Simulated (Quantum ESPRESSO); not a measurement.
# Grüneisen parameters and expansion of CaF2 (Fm-3m), part 5 of 8

Wanted: mode Grüneisen parameters of CaF2 and a free-energy fit over volumes.

Experimental results on record:
- heat capacity C_P per formula unit 68.7 J/mol/K near room temperature (given in “High-Throughput Prediction of Finite-Temperature Properties using the Quasi-Harmonic Approximation”, 2016, arXiv:1603.06924)

Quantum ESPRESSO 7.5; DFT LDA, scalar-relativistic, plane waves, GBRV ultrasoft pseudopotentials.

So far. Step 4 (Ground state at this cell): On a basis chosen for the relaxed cell the pressure is -0.009 GPa, small enough for phonons. Step 5 (Born charges and dielectric tensor): The Born charges sum to zero within 0.0011 e; the rest is removed before use. Acoustic frequencies in this log differ from zero by the error of the sum rule, which ph.x does not impose.

### 6. Forces on a displaced cell

One atom (for the harmonic constants) or a pair of atoms (for the cubic ones) is moved by a few hundredths of an ångström; the forces on all atoms give a column of force constants. The threshold is tight because the forces are small.

System of this step: CaF2. The structure is orthorhombic, space group Imm2 (No. 44). The conventional cell has a = 7.532 Å, b = 10.652 Å, c = 7.532 Å, α = 90.00°, β = 90.00°, γ = 90.00°. Nearest to Ca lie 8 F at 2.29 to 2.32 Å. Nearest to Ca lie 8 F at 2.31 Å. Nearest to F lie 4 Ca at 2.29 to 2.31 Å. Farther neighbours and most contacts between anions are not listed.

Input file disp-00001.in:

```
&control
   calculation = 'scf'
   prefix = 'x'
   outdir = './tmp'
   pseudo_dir = './pseudo'
   tprnfor = .true.
   disk_io = 'none'
/
&system
   ibrav = 0
   nat = 24
   ntyp = 2
   ecutwfc = 45.0
   ecutrho = 270.0
   occupations = 'fixed'
   nbnd = 98
/
&electrons
   conv_thr = 1.0d-11
   mixing_beta = 0.7
   electron_maxstep = 100
/
ATOMIC_SPECIES
 Ca     40.0780  Ca.upf
 F      18.9984  F.upf
CELL_PARAMETERS angstrom
     0.000000000    5.326060696    5.326060696
     5.326060696    0.000000000    5.326060696
     5.326060696    5.326060696    0.000000000
ATOMIC_POSITIONS crystal
 Ca     0.002655271   0.000000000   0.000000000
 Ca     0.500000000   0.000000000   0.000000000
 Ca     0.000000000   0.500000000   0.000000000
 Ca     0.500000000   0.500000000   0.000000000
 Ca     0.000000000   0.000000000   0.500000000
 Ca     0.500000000   0.000000000   0.500000000
 Ca     0.000000000   0.500000000   0.500000000
 Ca     0.500000000   0.500000000   0.500000000
 F      0.125000000   0.125000000   0.125000000
 F      0.625000000   0.125000000   0.125000000
 F      0.125000000   0.625000000   0.125000000
 F      0.625000000   0.625000000   0.125000000
 F      0.125000000   0.125000000   0.625000000
 F      0.625000000   0.125000000   0.625000000
 F      0.125000000   0.625000000   0.625000000
 F      0.625000000   0.625000000   0.625000000
 F      0.375000000   0.375000000   0.375000000
 F      0.875000000   0.375000000   0.375000000
 F      0.375000000   0.875000000   0.375000000
 F      0.875000000   0.875000000   0.375000000
 F      0.375000000   0.375000000   0.875000000
 F      0.875000000   0.375000000   0.875000000
 F      0.375000000   0.875000000   0.875000000
 F      0.875000000   0.875000000   0.875000000
K_POINTS automatic
 3 3 3 0 0 0
```

The run is started by

```console
> OMP_NUM_THREADS=1 mpirun -n 4 pw.x -nk 4 -in disp-00001.in > disp-00001.out
```

The program printed:

```text
[banner, memory and clock lines left out]
Program PWSCF v.7.5

     Message from routine setup:
     using ibrav=0 with symmetry is DISCOURAGED, use correct ibrav instead

     G-vector sticks info

     bravais-lattice index     =            0
     lattice parameter (alat)  =      14.2338  a.u.
     unit-cell volume          =    2039.1301 (a.u.)^3
     number of atoms/cell      =           24
     number of atomic types    =            2
     number of electrons       =       192.00
     number of Kohn-Sham states=           98
     kinetic-energy cutoff     =      45.0000  Ry
     charge density cutoff     =     270.0000  Ry
     scf convergence threshold =      1.0E-11
     mixing beta               =       0.7000
     number of iterations used =            8  plain     mixing
     Exchange-correlation=  SLA  PZ   NOGX NOGC
                           (   1   1   0   0   0   0   0)

     celldm(1)=  14.233771  celldm(2)=   0.000000  celldm(3)=   0.000000
     celldm(4)=   0.000000  celldm(5)=   0.000000  celldm(6)=   0.000000

     crystal axes: (cart. coord. in units of alat)
               a(1) = (   0.000000   0.707107   0.707107 )
               a(2) = (   0.707107   0.000000   0.707107 )
               a(3) = (   0.707107   0.707107   0.000000 )

     reciprocal axes: (cart. coord. in units 2 pi/alat)
               b(1) = ( -0.707107  0.707107  0.707107 )
               b(2) = (  0.707107 -0.707107  0.707107 )
               b(3) = (  0.707107  0.707107 -0.707107 )

     PseudoPot. # 1 for Ca read from file:
     ./pseudo/Ca.upf
     Pseudo is Ultrasoft + core correction, Zval = 10.0
     Using radial grid of  845 points,  6 beta functions with:
                l(1) =   0
                l(2) =   0
                l(3) =   1
                l(4) =   1
                l(5) =   2
                l(6) =   2
     Q(r) pseudized with  8 coefficients,  rinner =    1.500   1.500   1.500
                                                       1.500   1.500

     PseudoPot. # 2 for F  read from file:
     ./pseudo/F.upf
     Pseudo is Ultrasoft, Zval =  7.0
     Using radial grid of  799 points,  4 beta functions with:
                l(1) =   0
                l(2) =   0
                l(3) =   1
                l(4) =   1
     Q(r) pseudized with  8 coefficients,  rinner =    0.950   0.950   0.950

     atomic species   valence    mass     pseudopotential
     Ca               10.00    40.07800     Ca( 1.00)
     F                 7.00    18.99840     F ( 1.00)

      4 Sym. Ops. (no inversion) found

   Cartesian axes

     site n.     atom                  positions (alat units)
         1        Ca     tau(   1) = (   0.0000000   0.0018776   0.0018776  )
         2        Ca     tau(   2) = (   0.0000000   0.3535534   0.3535534  )
         3        Ca     tau(   3) = (   0.3535534   0.0000000   0.3535534  )
         4        Ca     tau(   4) = (   0.3535534   0.3535534   0.7071068  )
         5        Ca     tau(   5) = (   0.3535534   0.3535534   0.0000000  )
         6        Ca     tau(   6) = (   0.3535534   0.7071068   0.3535534  )
         7        Ca     tau(   7) = (   0.7071068   0.3535534   0.3535534  )
         8        Ca     tau(   8) = (   0.7071068   0.7071068   0.7071068  )
         9        F      tau(   9) = (   0.1767767   0.1767767   0.1767767  )
        10        F      tau(  10) = (   0.1767767   0.5303301   0.5303301  )
        11        F      tau(  11) = (   0.5303301   0.1767767   0.5303301  )
        12        F      tau(  12) = (   0.5303301   0.5303301   0.8838835  )
        13        F      tau(  13) = (   0.5303301   0.5303301   0.1767767  )
        14        F      tau(  14) = (   0.5303301   0.8838835   0.5303301  )
        15        F      tau(  15) = (   0.8838835   0.5303301   0.5303301  )
        16        F      tau(  16) = (   0.8838835   0.8838835   0.8838835  )
        17        F      tau(  17) = (   0.5303301   0.5303301   0.5303301  )
        18        F      tau(  18) = (   0.5303301   0.8838835   0.8838835  )
        19        F      tau(  19) = (   0.8838835   0.5303301   0.8838835  )
        20        F      tau(  20) = (   0.8838835   0.8838835   1.2374369  )
        21        F      tau(  21) = (   0.8838835   0.8838835   0.5303301  )
        22        F      tau(  22) = (   0.8838835   1.2374369   0.8838835  )
        23        F      tau(  23) = (   1.2374369   0.8838835   0.8838835  )
        24        F      tau(  24) = (   1.2374369   1.2374369   1.2374369  )

     number of k points=     8
                       cart. coord. in units 2pi/alat
        k(    1) = (   0.0000000   0.0000000   0.0000000), wk =   0.0740741
        k(    2) = (   0.2357023   0.2357023  -0.2357023), wk =   0.2962963
        k(    3) = (   0.4714045   0.0000000  -0.0000000), wk =   0.1481481
        k(    4) = (  -0.0000000  -0.4714045   0.4714045), wk =   0.1481481
        k(    5) = (   0.2357023   0.2357023   0.2357023), wk =   0.2962963
        k(    6) = (  -0.0000000   0.4714045   0.0000000), wk =   0.2962963
        k(    7) = (  -0.4714045  -0.0000000  -0.4714045), wk =   0.5925926
        k(    8) = (   0.0000000   0.4714045   0.4714045), wk =   0.1481481

     Dense  grid:   153133 G-vectors     FFT dimensions: (  75,  75,  75)

     Smooth grid:    83227 G-vectors     FFT dimensions: (  64,  64,  64)

     Check: negative core charge=   -0.000002

     Initial potential from superposition of free atoms

     starting charge     191.9622, renormalised to     192.0000
     Starting wfcs are  144 randomized atomic wfcs

     per-process dynamical memory:   163.1 Mb

     Self-consistent Calculation

     iteration #  1     ecut=    45.00 Ry     beta= 0.70
     Davidson diagonalization with overlap
     ethr =  1.00E-02,  avg # of iterations =  2.0

     total energy              =   -1379.68535785 Ry
     estimated scf accuracy    <       2.39769482 Ry

     iteration #  2     ecut=    45.00 Ry     beta= 0.70
     Davidson diagonalization with overlap
     ethr =  1.25E-03,  avg # of iterations =  3.0

     total energy              =   -1380.28167055 Ry
     estimated scf accuracy    <       2.45019504 Ry

     iteration #  3     ecut=    45.00 Ry     beta= 0.70
     Davidson diagonalization with overlap
     ethr =  1.25E-03,  avg # of iterations =  2.0

     total energy              =   -1380.74365365 Ry
     estimated scf accuracy    <       0.01203043 Ry

     iteration #  4     ecut=    45.00 Ry     beta= 0.70
     Davidson diagonalization with overlap
     ethr =  6.27E-06,  avg # of iterations =  6.2

     total energy              =   -1380.75341407 Ry
     estimated scf accuracy    <       0.01948951 Ry

     iteration #  5     ecut=    45.00 Ry     beta= 0.70
     Davidson diagonalization with overlap
     ethr =  6.27E-06,  avg # of iterations =  2.0

     total energy              =   -1380.75441547 Ry
     estimated scf accuracy    <       0.00223906 Ry

     iteration #  6     ecut=    45.00 Ry     beta= 0.70
     Davidson diagonalization with overlap
     ethr =  1.17E-06,  avg # of iterations =  2.4

     total energy              =   -1380.75481040 Ry
     estimated scf accuracy    <       0.00008454 Ry

     iteration #  7     ecut=    45.00 Ry     beta= 0.70
     Davidson diagonalization with overlap
     ethr =  4.40E-08,  avg # of iterations =  4.0

     total energy              =   -1380.75483988 Ry
     estimated scf accuracy    <       0.00000359 Ry

     iteration #  8     ecut=    45.00 Ry     beta= 0.70
     Davidson diagonalization with overlap
     ethr =  1.87E-09,  avg # of iterations =  3.9

     total energy              =   -1380.75484209 Ry
     estimated scf accuracy    <       0.00000072 Ry

     iteration #  9     ecut=    45.00 Ry     beta= 0.70
     Davidson diagonalization with overlap
     ethr =  3.76E-10,  avg # of iterations =  1.9

     total energy              =   -1380.75484172 Ry
     estimated scf accuracy    <       0.00000044 Ry

     iteration # 10     ecut=    45.00 Ry     beta= 0.70
     Davidson diagonalization with overlap
     ethr =  2.30E-10,  avg # of iterations =  2.0

     total energy              =   -1380.75484168 Ry
     estimated scf accuracy    <       0.00000013 Ry

     iteration # 11     ecut=    45.00 Ry     beta= 0.70
     Davidson diagonalization with overlap
     ethr =  7.03E-11,  avg # of iterations =  2.0

     total energy              =   -1380.75484170 Ry
     estimated scf accuracy    <          3.5E-09 Ry

     iteration # 12     ecut=    45.00 Ry     beta= 0.70
     Davidson diagonalization with overlap
     ethr =  1.81E-12,  avg # of iterations =  3.5

     total energy              =   -1380.75484170 Ry
     estimated scf accuracy    <          3.8E-11 Ry

     iteration # 13     ecut=    45.00 Ry     beta= 0.70
     Davidson diagonalization with overlap
     ethr =  1.00E-13,  avg # of iterations =  2.6

     total energy              =   -1380.75484170 Ry
     estimated scf accuracy    <          5.1E-11 Ry

     iteration # 14     ecut=    45.00 Ry     beta= 0.70
     Davidson diagonalization with overlap
     ethr =  1.00E-13,  avg # of iterations =  1.0

     total energy              =   -1380.75484170 Ry
     estimated scf accuracy    <          1.4E-11 Ry

     iteration # 15     ecut=    45.00 Ry     beta= 0.70
     Davidson diagonalization with overlap
     ethr =  1.00E-13,  avg # of iterations =  1.0

     End of self-consistent calculation

          k = 0.0000 0.0000 0.0000 ( 10417 PWs)   bands (ev):

   -31.4639 -31.4083 -31.4083 -31.4083 -31.4081 -31.3899 -31.3899 -31.3898
   -16.4848 -16.4840 -16.4831 -16.2379 -16.2370 -16.2352 -16.2351 -16.0347
   -15.6318 -15.6318 -15.6315 -15.6307 -15.4871 -15.4870 -15.4866 -15.0965
   -12.8032 -12.8032 -12.8032 -12.8031 -12.8030 -12.8030 -12.7086 -12.7086
   -12.7086 -12.7086 -12.7086 -12.7084 -12.7084 -12.7084 -12.6461 -12.6461
   -12.6460 -12.0151 -12.0151 -12.0150 -12.0149 -11.7860 -11.7859 -11.7859
     0.6353   0.6353   0.6355   1.2852   1.2852   1.2854   1.9140   1.9165
     1.9178   1.9179   1.9199   1.9210   1.9527   1.9537   1.9537   1.9544
     1.9557   1.9565   1.9571   1.9603   2.2838   2.2852   2.2857   2.2859
     2.3347   2.3347   2.3354   2.3363   2.8036   2.8038   2.8038   2.8039
     2.8039   2.8040   2.8041   2.8043   3.2827   3.2841   3.2842   3.2845
     3.2848   3.2848   3.4331   3.4333   3.4341   3.7051   3.7052   3.7058
    11.0604  11.7759

          k = 0.2357 0.2357-0.2357 ( 10399 PWs)   bands (ev):

   -31.4501 -31.4222 -31.4038 -31.4037 -31.4035 -31.3946 -31.3946 -31.3943
   -16.3688 -16.3670 -16.3659 -16.2330 -16.2125 -16.2116 -16.2085 -16.1213
   -15.7283 -15.7263 -15.7248 -15.6242 -15.6218 -15.6203 -15.4573 -15.1907
   -12.7798 -12.7797 -12.7797 -12.7325 -12.7324 -12.7324 -12.6932 -12.6932
[...]
11.7640  12.0113

          k = 0.4714 0.0000-0.0000 ( 10382 PWs)   bands (ev):

[...]
12.0265  12.0320

          k =-0.0000-0.4714 0.4714 ( 10395 PWs)   bands (ev):

[...]
12.2048  12.2614

          k = 0.2357 0.2357 0.2357 ( 10399 PWs)   bands (ev):

[...]
11.7640  12.0124

          k =-0.0000 0.4714 0.0000 ( 10382 PWs)   bands (ev):

[...]
12.0281  12.0320

          k =-0.4714-0.0000-0.4714 ( 10395 PWs)   bands (ev):

[...]
12.2069  12.2613

          k = 0.0000 0.4714 0.4714 ( 10395 PWs)   bands (ev):

[...]
-12.6504 -12.6504 -12.6186 -12.5197 -12.5195 -12.3840 -12.3554 -12.3313
   -12.3312 -12.2123 -12.2121 -12.1748 -12.1747 -12.1426 -12.1220 -12.1218
     1.1461   1.3666   1.3669   1.4021   1.4066   1.4125   1.4317   1.4326
     1.5463   1.5471   1.5998   1.6001   1.6151   1.6153   1.7417   1.7739
     1.9781   1.9788   2.0310   2.0574   2.0609   2.1808   2.3903   2.3988
     2.4135   2.4237   2.5310   2.6100   2.6107   2.7369   2.8980   2.9029
     2.9197   3.0138   3.0153   3.1315   3.2726   3.2741   3.3003   3.3036
     3.3341   3.3359   3.3793   3.3796   3.4259   3.4336   3.4734   3.5287
    12.2097  12.2600

     highest occupied, lowest unoccupied level (ev):     3.7058   11.0604

!    total energy              =   -1380.75484170 Ry
     estimated scf accuracy    <          4.4E-13 Ry

     The total energy is the sum of the following terms:
     one-electron contribution =    -508.69913321 Ry
     hartree contribution      =     355.38119093 Ry
     xc contribution           =    -242.51332118 Ry
     ewald contribution        =    -984.92357825 Ry

     convergence has been achieved in  15 iterations

     Forces acting on atoms (cartesian axes, Ry/au):

     atom    1 type  1   force =     0.00000000   -0.00497828   -0.00497828
     atom    2 type  1   force =     0.00000000    0.00164017    0.00164017
     atom    3 type  1   force =     0.00088785   -0.00057991    0.00075218
     atom    4 type  1   force =    -0.00088785    0.00075218   -0.00057991
     atom    5 type  1   force =     0.00088785    0.00075218   -0.00057991
     atom    6 type  1   force =    -0.00088785   -0.00057991    0.00075218
     atom    7 type  1   force =     0.00000000   -0.00013557   -0.00013557
     atom    8 type  1   force =     0.00000000    0.00005897    0.00005897
     atom    9 type  2   force =     0.00032469    0.00066316    0.00066316
     atom   10 type  2   force =    -0.00022650    0.00056362    0.00056362
     atom   11 type  2   force =     0.00000103    0.00033523    0.00034141
     atom   12 type  2   force =     0.00000221   -0.00018597   -0.00018267
     atom   13 type  2   force =     0.00000103    0.00034141    0.00033523
     atom   14 type  2   force =     0.00000221   -0.00018267   -0.00018597
     atom   15 type  2   force =    -0.00018340    0.00000129    0.00000129
     atom   16 type  2   force =     0.00018554   -0.00000098   -0.00000098
     atom   17 type  2   force =     0.00018340    0.00000129    0.00000129
     atom   18 type  2   force =    -0.00018554   -0.00000098   -0.00000098
     atom   19 type  2   force =    -0.00000221   -0.00018597   -0.00018267
     atom   20 type  2   force =    -0.00000103    0.00033523    0.00034141
     atom   21 type  2   force =    -0.00000221   -0.00018267   -0.00018597
     atom   22 type  2   force =    -0.00000103    0.00034141    0.00033523
     atom   23 type  2   force =    -0.00032469    0.00066316    0.00066316
     atom   24 type  2   force =     0.00022650    0.00056362    0.00056362

     Total force =     0.008150     Total SCF correction =     0.000000
     Message from routine punch:
     Nothing written, as per user request (disk_io='none')
```

Elapsed: 96 s, on 4 MPI ranks of Arm Neoverse V1, shared host.

This step gave:

| Quantity | Value |
| --- | --- |
| gap on the k-mesh | 7.355 eV |

Force by atom:

```tsv
atom	x (eV/Å)	y (eV/Å)	z (eV/Å)	size
Ca1	0.000	-0.128	-0.128	0.181
Ca2	0.000	0.042	0.042	0.060
Ca3	0.023	-0.015	0.019	0.033
Ca4	-0.023	0.019	-0.015	0.033
Ca5	0.023	0.019	-0.015	0.033
Ca6	-0.023	-0.015	0.019	0.033
Ca7	0.000	-0.003	-0.003	0.005
Ca8	0.000	0.002	0.002	0.002
F9	0.008	0.017	0.017	0.026
F10	-0.006	0.014	0.014	0.021
F11	0.000	0.009	0.009	0.012
F12	0.000	-0.005	-0.005	0.007
F13	0.000	0.009	0.009	0.012
F14	0.000	-0.005	-0.005	0.007
F15	-0.005	0.000	0.000	0.005
F16	0.005	0.000	0.000	0.005
F17	0.005	0.000	0.000	0.005
F18	-0.005	0.000	0.000	0.005
F19	0.000	-0.005	-0.005	0.007
F20	0.000	0.009	0.009	0.012
F21	0.000	-0.005	-0.005	0.007
F22	0.000	0.009	0.009	0.012
F23	-0.008	0.017	0.017	0.026
F24	0.006	0.014	0.014	0.021
```

At this level the gap is 7.35 eV on the k-mesh of the self-consistent run, which can miss the band edges.

### 7. A displaced supercell

One atom (for the harmonic constants) or a pair of atoms (for the cubic ones) is moved by a few hundredths of an ångström; the forces on all atoms give a column of force constants. The threshold is tight because the forces are small.

disp-00002.in, as its differences from disp-00001.in of step 6:

```diff
@@ -30,3 +30,3 @@
 ATOMIC_POSITIONS crystal
- Ca     0.002655271   0.000000000   0.000000000
+ Ca     0.000000000   0.000000000   0.000000000
  Ca     0.500000000   0.000000000   0.000000000
@@ -38,3 +38,3 @@
  Ca     0.500000000   0.500000000   0.500000000
- F      0.125000000   0.125000000   0.125000000
+ F      0.127655271   0.125000000   0.125000000
  F      0.625000000   0.125000000   0.125000000
```

The run is started by

```console
> OMP_NUM_THREADS=1 mpirun -n 4 pw.x -nk 4 -in disp-00002.in > disp-00002.out
```

The program printed:

```text
[banner, memory and clock lines left out]
Program PWSCF v.7.5

     Message from routine setup:
     using ibrav=0 with symmetry is DISCOURAGED, use correct ibrav instead

     G-vector sticks info

     bravais-lattice index     =            0
     lattice parameter (alat)  =      14.2338  a.u.
     unit-cell volume          =    2039.1301 (a.u.)^3
     number of atoms/cell      =           24
     number of atomic types    =            2
     number of electrons       =       192.00
[...]
atom    1 type  1   force =     0.00022399    0.00056677    0.00056677
     atom    2 type  1   force =    -0.00032696    0.00065958    0.00065958
     atom    3 type  1   force =     0.00000064    0.00033722    0.00033933
[...]
atom   23 type  2   force =     0.00000605   -0.00019293   -0.00019293
     atom   24 type  2   force =    -0.00000705    0.00032574    0.00032574

     Total force =     0.005291     Total SCF correction =     0.000000
     Message from routine punch:
     Nothing written, as per user request (disk_io='none')
[key lines of the parts left out:]
!    total energy              =   -1380.75488758 Ry
convergence has been achieved in  15 iterations
```

The job ended after 2.4 min (4 MPI ranks).

(Part 5 of 8 ends here.)

[Logs are printed without paths, hosts, clocks, repeated set-up lines and the standing remarks that a program may print on its own settings, such as how far it seeks lower states.]

[Hosts, paths, dates, database ids (printed as entryN), source tags and the programs' standing remarks are cut or masked in the printed files.]

[A step with changed settings may run another functional than the one named; its input shows which.]

[Of the runs on displaced cells, only some may be shown.]
